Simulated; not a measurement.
# Be with Ti on a Be site: unfolded bands, part 2 of 3

Wanted: the spectral function A(k,E) of Be with Ti on a Be site along the parent's path.

DFT, PBE, plane-wave PAW, default files, scalar-relativistic.

So far. Step 2 (The host crystal): At -2.9 GPa the cell is away from the equilibrium volume of this level: left free, it would shrink.

## 4. Effective bands

The supercell folds the bands of 12 small cells together. Projecting each state on the small cell's wave vectors undoes that and gives the initial-state part of what angle-resolved photoemission maps, without matrix elements.

The input, input.yaml:

```yaml
crystal:
  lattice:
    - [-4.5706, 0.0, -3.5842]
    - [2.2853, -3.9582557106, -3.5842]
    - [-2.2853, -3.9582557106, 3.5842]
  atoms:
    - { symbol: Be, position: [0.3982656465, 0.5739686705, 0.7448498909] }
    - { symbol: Be, position: [0.2406353372, 0.9218167757, 0.9350676869] }
    - { symbol: Be, position: [0.7355047024, 0.4166666667, 0.9021713691] }
    - { symbol: Be, position: [0.2403976182, 0.4166666667, 0.4070642849] }
    - { symbol: Be, position: [0.9260313295, 0.1017343535, 0.7551501091] }
    - { symbol: Be, position: [0.4311619642, 0.0688380358, 0.25] }
    - { symbol: Be, position: [0.0833333333, 0.7644952976, 0.5978286309] }
    - { symbol: Be, position: [0.9262690484, 0.5737309516, 0.25] }
    - { symbol: Be, position: [0.5781832243, 0.2593646628, 0.5649323131] }
    - { symbol: Be, position: [0.0833333333, 0.2596023818, 0.0929357151] }
    - { symbol: Be, position: [0.7684010202, 0.9115165576, 0.4073020038] }
    - { symbol: Be, position: [0.5884834424, 0.7315989798, 0.0926979962] }
    - { symbol: Be, position: [0.7505314323, 0.575017943, 0.5642412233] }
    - { symbol: Ti, position: [0.5833333333, 0.9166666667, 0.75] }
    - { symbol: Be, position: [0.0772925705, 0.4227074295, 0.75] }
    - { symbol: Be, position: [0.5833333333, 0.4106259038, 0.2439592372] }
    - { symbol: Be, position: [0.2416846096, 0.1024254434, 0.582801901] }
    - { symbol: Be, position: [0.7690921101, 0.0838647656, 0.0916487237] }
    - { symbol: Be, position: [0.4161352344, 0.7309078899, 0.4083512763] }
    - { symbol: Be, position: [0.2494891494, 0.5828224828, 0.0838441839] }
    - { symbol: Be, position: [0.9171775172, 0.2505108506, 0.4161558161] }
    - { symbol: Be, position: [0.3975745566, 0.2583153904, 0.917198099] }
    - { symbol: Be, position: [0.0893740962, 0.9166666667, 0.2560407628] }
    - { symbol: Be, position: [0.924982057, 0.7494685677, 0.9357587767] }
kpoints:
  mp_grid: { grid: [6, 6, 6] }
scf:
  occupations: { method: fermi_dirac, width: 0.05 }
  n_extra_bands: 25
hamiltonian:
  xc: pbe
  pseudopotentials: { kind: paw }
output:
  forces: true
  stress: true
  dos:
    projected:
      site_lists:
        Be1: [0, 1, 4, 8, 10, 11]
        Be3: [2, 5, 6]
        Be4: [3, 7, 9]
        Be13: [12, 16, 17, 18, 21, 23]
        Ti14: [13]
        Be15: [14, 15, 22]
        Be20: [19, 20]
    de: 0.05
    e_range: [-30, 12]
    method: { smearing: { sigma: 0.1, scheme: gaussian } }
  eigenstates:
    kpoints:
      - [0.0, 0.0, 0.0]
      - [-0.1, 0.0, -0.1]
      - [-0.2, 0.0, -0.2]
      - [-0.3, 0.0, -0.3]
      - [-0.4, 0.0, -0.4]
      - [-0.5, 0.0, -0.5]
      # [... 36 more points ...]
      - [-0.22222167, -0.055555, 0.22222333]
      - [-0.166666, -0.166666, 0.166668]
    e_range: [-9.0, 4.0]
    unfold: { supercell_matrix: [[-2, 0, -1], [0, -2, -1], [-2, -2, 1]] }
  write_density: true
  write_potential: true
  elf: true
  volumetric_format: npy
```

Command:

```console
dft run input.yaml --threads 2 --pin off --max-ram 6144MiB --backend cpu --events-out ev --progress --plain --runs-dir out
```

Numbers of over 12 decimals in the logs are rounded to 6 here.

What it wrote:

```text
[...]
Crystal: 24 atoms, lattice volume = 194.532 Å³
Basis set: ecut = 420 eV, 3785 PW (Γ), exchange–correlation on 80×80×80 points (8 copies of the dense FFT grid, shifted against one another)
Bands: 54, of which v1, the nominal top of the filled ones, is band 29 counted from 1 (28 counted from 0)
Symmetry: 6 space group operations
[...]
k-points: 32 of 216 (time reversal used)
[...]
SCF iter   1: F=—  HF=-4630.744503 eV  |F-HF|=—  |Δ(HF+E_count)|=         —  Δρ=6.36e-3  dr2=1.50e-1  ethr=1.77e-3  ⟨swp⟩=8.0  Hψ=10612  notcnv=0  defer=248
[...]
SCF iter   6: F=-4630.725808 eV  HF=-4630.725808 eV  |F-HF|=2.84e-9  |Δ(HF+E_count)|=   2.18e-9  Δρ=1.33e-6  dr2=3.69e-9  ethr=7.20e-11  ⟨swp⟩=11.9  Hψ=10966  notcnv=0
SCF 1 converged in 6 iterations: F = -4630.725808 eV  dr2 = 3.69e-9
[...]
NSCF: frozen V_eff on 44 k-points
SCF converged after 6 iterations
Free energy (F): -4630.725808 eV
[...]
Internal energy: -4630.671572 eV  (E = F + TS)
E sigma→0 (E₀):  -4630.698690 eV
Entropy (-TS):   -0.054236 eV (-2.260 meV/atom)
Fermi energy:    8.734241 eV
[...]
--- Forces (eV/Å), atoms counted from 1 ---
  atom   1  Be     0.01630755    -0.00878869    -0.00329017
  atom   2  Be    -0.01576501    -0.00972841    -0.00329017
  atom   3  Be     0.01932528     0.01115745     0.00000000
  atom   4  Be    -0.00707620    -0.00408544    -0.00000000
  atom   5  Be     0.01576501    -0.00972841     0.00329017
  atom   6  Be    -0.01932528     0.01115745     0.00000000
  atom   7  Be    -0.00000000    -0.02231491     0.00000000
  atom   8  Be     0.00707620    -0.00408544     0.00000000
  atom   9  Be     0.00054254     0.01851710     0.00329017
  atom  10  Be     0.00000000     0.00817089    -0.00000000
  atom  11  Be    -0.01630755    -0.00878869     0.00329017
  atom  12  Be    -0.00054254     0.01851710    -0.00329017
  atom  13  Be    -0.00953442    -0.01995416    -0.00227651
  atom  14  Ti    -0.00000000    -0.00000000     0.00000000
  atom  15  Be     0.00229733    -0.00132636    -0.00000000
  atom  16  Be    -0.00000000     0.00265273     0.00000000
  atom  17  Be    -0.01251360     0.01823413    -0.00227651
  atom  18  Be     0.02204802     0.00172003    -0.00227651
  atom  19  Be     0.00953442    -0.01995416     0.00227651
  atom  20  Be    -0.00000000     0.00000000    -0.00257520
  atom  21  Be    -0.00000000     0.00000000     0.00257520
  atom  22  Be    -0.02204802     0.00172003     0.00227651
  atom  23  Be    -0.00229733    -0.00132636    -0.00000000
  atom  24  Be     0.01251360     0.01823413     0.00227651
  max |Σ_I F_I| component: 7.98e-17 eV/Å
--- Stress (GPa, compression-positive) ---
        4.975610       0.000000       0.000000
        0.000000       4.975610       0.000000
        0.000000       0.000000       9.440826
  P = ⅓ Tr σ = 6.4640 GPa (64.640 kbar)
--- Band table (eV; the first three rows and the last of 32) ---
  k-point 0: bands = [... 25 lower, 6.9045, 7.3453, 8.0673, 8.0673, 8.1035, 9.1639, 9.6728, 9.6728, ... 21 higher]
  k-point 1: bands = [... 25 lower, 6.7152, 7.0587, 7.7006, 8.4669, 8.7272, 9.3403, 9.5556, 9.7232, ... 21 higher]
  k-point 2: bands = [... 25 lower, 6.8299, 7.1874, 7.5539, 8.7871, 9.2768, 9.3964, 9.5083, 9.8999, ... 21 higher]
  k-point 31: bands = [... 25 lower, 6.8840, 7.5820, 7.6283, 7.6283, 7.8437, 8.6908, 8.6908, 9.3995, ... 21 higher]
```

Elapsed: 63 s, on 2 threads of Arm Neoverse V1, shared host; peak memory 0.69 GiB.

Numbers from this step:

```
pressure                                       : 6.464 GPa
zero of energy                                 : Fermi level
share of occupied states in no projected shell : 0.3253 of the occupied states in the window
DOS at the Fermi level                         : 6.791 states/eV/cell
```

A(k,E), total over k along the path and E. Zero: Fermi level.

Ten even steps from '0' (0.01 eV⁻¹) to '9' (1.47 eV⁻¹), each cell a mean:
```
221111223102211122000000222110
111111112001301110000000222210
000002110201311000000000111332
001221000102431000000000121123
111221110113411111000000121123
321133111123321232000000133344
111142000123221110000000134454
001241000224221000000000011128
001223000153121100000000011136
000101101361021000000000011254
001311213441013000000000011363
012201344321002100000000014731
334000232322001431000000179410
230000124211000221000000283200
210000353002000023000000710000
100001321001000012000001400000
000001200001100001100006300000
000002000000100000100016000000
000003000000300000200044000000
000021000000110000110280000000
000020000000120000212750000000
000130000000020000137800000000
```
Columns: k along the path (Å⁻¹) from 0 to 7.72 (not evenly spaced); rows upwards: E (eV) from -8.7 to 3.59.

Peaks of A(k,E) at the labelled points: for each region the eleven nearest the zero at most, each over 6 % of that point's highest, less those above the energy where the solved bands run out; weight and spread sum the levels within three half widths or 0.3 eV, so near peaks share levels. Peaks of the spectral function, the first 40 of 43 rows:

```csv
point,weight on,E (eV),A (1/eV),weight near the peak,rms spread of levels (eV)
Γ,total,-4.74,0.672,0.421,0.083
Γ,total,-3.64,0.922,0.571,0.065
Γ,total,-2.78,0.127,0.051,0.18
Γ,total,-1.38,0.224,0.136,0.13
Γ,total,-0.66,0.089,0.025,0.015
Γ,total,0.44,0.788,0.543,0.162
Γ,total,2.36,0.137,0.06,0
Γ,total,3.28,0.647,0.411,0.091
M,total,-5.1,0.794,0.604,0.244
M,total,-4.48,0.983,0.745,0.241
M,total,-3.18,1.01,0.824,0.212
M,total,-2.8,0.578,0.809,0.199
M,total,-1.84,0.128,0.056,0.177
M,total,-0.66,0.134,0.067,0.015
M,total,0.94,0.355,0.248,0.193
M,total,2.34,0.325,0.179,0
M,total,3.26,0.449,0.227,0.019
K,total,-4,0.134,0.047,0.024
K,total,-3.24,0.533,0.304,0.097
K,total,-2.38,0.983,1.06,0.294
K,total,-1.82,1.224,1.747,0.394
K,total,-1.42,1.482,1.444,0.239
K,total,-0.76,0.478,0.379,0.285
K,total,0.12,0.458,0.332,0.188
K,total,1.06,0.346,0.223,0.207
K,total,2.02,0.115,0.067,0.144
A,total,-7.4,0.274,0.154,0
A,total,-1.1,0.077,0.051,0.1
A,total,-0.04,0.064,0.032,0
A,total,0.7,0.104,0.062,0.028
A,total,3.02,0.055,0.05,0.21
L,total,-3.56,2.257,1.778,0.141
L,total,-2.2,0.235,0.123,0.263
L,total,-1.1,0.434,0.263,0.09
L,total,-0.04,0.77,0.428,0
L,total,0.66,0.792,0.45,0.02
L,total,1.72,0.519,0.29,0
L,total,3.08,0.674,0.536,0.161
H,total,-2.16,0.834,0.632,0.259
H,total,-1.54,0.523,0.889,0.476
```

The DOS has structure finer than the step of the table below, so its rows give means over 1 eV, whole bins alone (the curve runs from -12.8 to 6.62 eV). Peaks (eV: height): total -3.6: 8.87, 0.7: 9.29, 3.4: 10.0, 5.8: 9.88; Be 2s -6.5: 5.21, -6.0: 5.37, -5.3: 5.10, -4.8: 5.26; Be 2p* 3.4: 6.22, 5.5: 5.97, 5.8: 7.33, 6.2: 6.49; Ti 3d -0.9: 1.53, -0.1: 2.73, 0.7: 3.48, 3.3: 0.914; Ti 4s -5.4: 0.261, -4.7: 0.309, -3.6: 0.340, -2.7: 0.245.

* holds the states left over by the projection beside any projected weight of its own, shared among the starred shells. The DOS by E, zero at the Fermi level; means over each step; values in states/eV/cell:

```csv
E (eV),total,Be 2s,Be 2p*,Ti 3d,Ti 4s,Ti 4p*
-12,0,0,0,0,0,0
-11,0.661,0.623,0.00667,1.6e-4,0.0302,0.00105
-10,2.07,1.97,0.0324,0.00471,0.0623,0.00588
-9,2.90,2.73,0.0731,0.0192,0.0730,0.0105
-8,3.61,3.32,0.149,0.0464,0.0863,0.0153
-7,4.08,3.57,0.283,0.0778,0.131,0.0195
-6,4.94,4.03,0.592,0.126,0.158,0.0345
-5,6.38,4.42,1.45,0.248,0.203,0.0724
-4,6.51,3.04,2.73,0.424,0.191,0.125
-3,6.36,2.10,3.39,0.535,0.189,0.151
-2,5.80,1.54,3.31,0.694,0.112,0.148
-1,4.64,0.798,2.65,1.02,0.0543,0.117
0,5.20,0.992,2.22,1.87,0.0241,0.0973
1,5.68,1.17,2.64,1.71,0.0450,0.116
2,4.99,1.40,3.07,0.359,0.0268,0.135
3,7.43,1.91,4.55,0.663,0.109,0.199
4,6.41,1.35,4.28,0.532,0.0637,0.187
5,6.38,1.16,4.54,0.448,0.0372,0.198
6,7.88,1.40,5.85,0.347,0.0384,0.255
```

Sums over each group's atoms; a table of it gives point samples, which can step over narrow peaks. The DOS of the group by E, zero at the Fermi level; 7 of 8 lines; values in states/eV:

```csv
E (eV),Be1: Be 2s,Be13: Be 2s,Ti14: Ti 3d,Be4: Be 2s,Be15: Be 2s,Be3: Be 2s,Be20: Be 2s
-12,0,0,0,0,0,0,0
-11,0.110,0.116,3.0e-5,0.0903,0.0851,0.0630,0.0589
-10,0.402,0.428,0.00478,0.354,0.324,0.232,0.233
-9,0.605,0.629,0.0192,0.386,0.443,0.354,0.241
-8,0.740,0.758,0.0413,0.404,0.390,0.436,0.289
-7,0.821,0.871,0.0718,0.496,0.455,0.485,0.274
-6,1.18,1.15,0.134,0.630,0.646,0.648,0.401
-5,1.07,1.08,0.234,0.492,0.581,0.537,0.384
-4,0.915,0.905,0.469,0.337,0.313,0.274,0.277
-3,0.606,0.571,0.616,0.269,0.306,0.235,0.180
-2,0.464,0.408,0.765,0.270,0.176,0.224,0.0937
-1,0.178,0.220,1.21,0.158,0.166,0.0548,0.0741
0,0.310,0.171,2.29,0.259,0.148,0.156,0.106
1,0.282,0.340,1.86,0.153,0.148,0.218,0.153
2,0.322,0.420,0.349,0.223,0.269,0.389,0.0723
3,0.490,0.418,0.618,0.203,0.177,0.253,0.125
4,0.294,0.323,0.460,0.122,0.132,0.153,0.153
5,0.267,0.335,0.463,0.130,0.176,0.194,0.103
6,0.309,0.406,0.327,0.174,0.133,0.194,0.0992
```

This run's widths, added to any smearing of the DOS itself: Gaussian 0.2 eV, Lorentzian 0.05 eV. Table of intensity by binding energy, zero at the Fermi level; values in % of the maximum within 13 eV:

```csv
binding energy (eV),21.2 eV,40.8 eV,1486.7 eV,8047.8 eV,9251.7 eV
-1.0,0.600,0.527,0.428,0.233,0.228
-0.5,1.46,1.35,0.986,0.429,0.414
0.0,67.6,67.8,43.7,12.1,11.3
0.5,50.7,47.2,31.1,10.8,10.2
1.0,83.2,72.7,52.1,23.5,22.7
1.5,65.6,51.1,46.3,34.8,34.7
2.0,79.4,59.8,56.5,40.4,40.0
2.5,76.8,51.3,57.0,52.6,52.8
3.0,80.8,57.5,65.8,57.6,57.5
3.5,80.3,53.1,75.4,80.9,81.6
4.0,79.1,54.7,74.3,68.0,67.9
4.5,74.9,49.6,80.1,75.6,75.3
5.0,71.8,48.2,80.0,70.1,69.3
5.5,56.6,38.1,68.1,63.3,62.9
6.0,68.7,45.7,87.4,83.4,82.9
6.5,61.0,40.8,78.4,72.8,72.2
7.0,49.1,32.7,63.4,57.7,57.1
7.5,51.2,34.1,66.4,59.2,58.5
8.0,40.2,26.6,52.1,45.3,44.6
8.5,40.5,26.6,54.6,50.3,49.8
9.0,34.3,22.4,45.8,40.8,40.3
9.5,34.2,22.2,46.5,42.5,42.0
10.0,25.0,16.2,34.5,32.4,32.1
10.5,19.3,12.5,27.2,26.0,25.8
11.0,6.64,4.30,10.1,11.0,11.0
11.5,-,0.256,0.520,0.503,0.500
12.0,-,0.145,0.278,0.259,0.257
12.5,-,0.104,0.193,0.178,0.176
```

Maxima picked by a test of local sharpness, so broad peaks and shoulders can be missing; peaks within 0.45 eV of a curve's cut are left out. Valence peaks, by row, the first 40 of 70 rows:

```csv
photon energy (eV),binding energy (eV),height (% of the maximum within 13 eV),main shell,its share (%)
21.2,9.4,35.13,Be 2s,96.7
21.2,8.2,46.29,Be 2s,93.27
21.2,7.35,56.29,Be 2s,89.55
21.2,6.4,64.67,Be 2s,85.26
21.2,6,69.91,Be 2s,82.74
21.2,5.25,75.02,Be 2s,73.6
21.2,4.7,86.91,Be 2s,66.87
21.2,3.95,80.03,Be 2s,46.45
21.2,3.6,89.23,Be 2s,42.6
21.2,3,81.69,Ti 3d,34.13
21.2,2.65,78.54,Be 2p*,39.26
21.2,2.15,85.52,Ti 3d,38.13
21.2,0.9,90.78,Ti 3d,63.97
21.2,0.1,100,Ti 3d,76.2
40.8,10,16.42,Be 2s,96.98
40.8,9.4,22.81,Be 2s,96.01
40.8,8.2,30.48,Be 2s,91.34
40.8,7.35,37.51,Be 2s,86.63
40.8,6.45,43.17,Be 2s,82.44
40.8,6,46.5,Be 2s,80.2
40.8,5.25,50.84,Be 2s,70.02
40.8,4.7,57.75,Be 2s,64.88
40.8,3.95,55.45,Ti 3d,45.6
40.8,3.65,59.22,Ti 3d,44.73
40.8,3,58.16,Ti 3d,56.69
40.8,2.1,62.18,Ti 3d,63.77
40.8,0.85,81.8,Ti 3d,85.13
40.8,0.1,100,Ti 3d,90.1
1487,9.45,47.42,Be 2s,86.52
1487,8.25,61.59,Be 2s,84.73
1487,7.35,74.79,Be 2s,81.38
1487,6.45,82.39,Be 2s,80.89
1487,6.05,89.45,Be 2s,78.35
1487,5.3,89.66,Be 2s,73.71
1487,4.7,100,Be 2s,70.18
1487,4,75.1,Be 2s,60.67
1487,3.6,83.82,Be 2s,54.76
1487,3,66.35,Be 2s,49.77
1487,2.15,60.44,Be 2s,47.16
1487,1.25,48.14,Ti 3d,52.17
```

Shapes are the site's partial DOS without matrix elements, which overweights lines from ligand s bands. Intensity, Ti L-alpha against emission energy less the core level's binding energy, zero at the Fermi level; read off at these points:

```csv
emission energy less the core level's binding energy (eV),"intensity, Ti L-alpha (% of the unpolarised maximum)"
-12.50,0.152
-12.00,0.174
-11.50,0.203
-11.00,0.257
-10.50,0.411
-10.00,0.768
-9.50,1.33
-9.00,2.21
-8.50,3.38
-8.00,4.71
-7.50,6.79
-7.00,7.80
-6.50,10.3
-6.00,13.0
-5.50,17.1
-5.00,23.7
-4.50,29.7
-4.00,40.9
-3.50,46.1
-3.00,52.8
-2.50,55.6
-2.00,67.5
-1.50,72.4
-1.00,96.2
-0.88,99.6
-0.50,94.1
0.00,77.6
0.50,12.9
1.00,3.56
```

Window up to 6.6 eV. Shell moments, by row:

```csv
element,shell,occupied states an atom,centre of occupied part (eV),rms width of occupied part (eV),centre up to the window's top (eV),rms width up to the window's top (eV)
Be,2s,1.237,-6.028,2.5,-3.726,4.668
Ti,4s,1.302,-5.213,2.524,-3.436,4.211
Ti,4p*,0.7405,-3.186,2.025,1.132,3.917
Ti,3d,3.925,-2.26,1.929,0.2461,2.892
Be,2p*,0.6778,-2.911,1.739,1.372,3.72
```

Shapes are the site's partial DOS without matrix elements, which overweights lines from ligand s bands. Emission peaks, by row:

```csv
line,energy (eV),height (%)
Ti L-alpha,-0.85,100
Ti L-alpha,-0.25,97
```

ELF in the ac plane at fractional y = 0.917, through the centre, with atoms of Be and Ti within 0.45 Å of it. It is the smooth field of the valence electrons, not physical close to the nuclei.

Ten even steps from '0' (0.00) to '9' (0.73), each cell a mean:
```
7730027621369986
8730046324336998
8864463376753799
9998862461551589
8899851484751578
7788752266533677
6678764211246776
7788886534564466
8899987778620047
7678998888600058
4126988889731488
1004887789876897
1016876689987776
5578876788987666
7898667788998655
7873137766799866
```
Columns run along a (5.8 Å), rows up along c (5.8 Å). Atoms in or near the plane, at fractional coordinates: Be at (0.24, 0.94), Be at (0.77, 0.41), Ti at (0.58, 0.75), Be at (0.09, 0.26).

[end of part 2 of 3]

[Logs are printed without paths, hosts, clocks, repeated set-up lines and the standing remarks that a program may print on its own settings, such as how far it seeks lower states.]

[Hosts, paths, dates, database ids (printed as entryN), source tags and the programs' standing remarks are cut or masked in the printed files.]

[Maps of the electrostatic potential energy from the program leave out the sawtooth potential of an applied field or a dipole correction, so their vacuum need not be flat; work functions include it.]
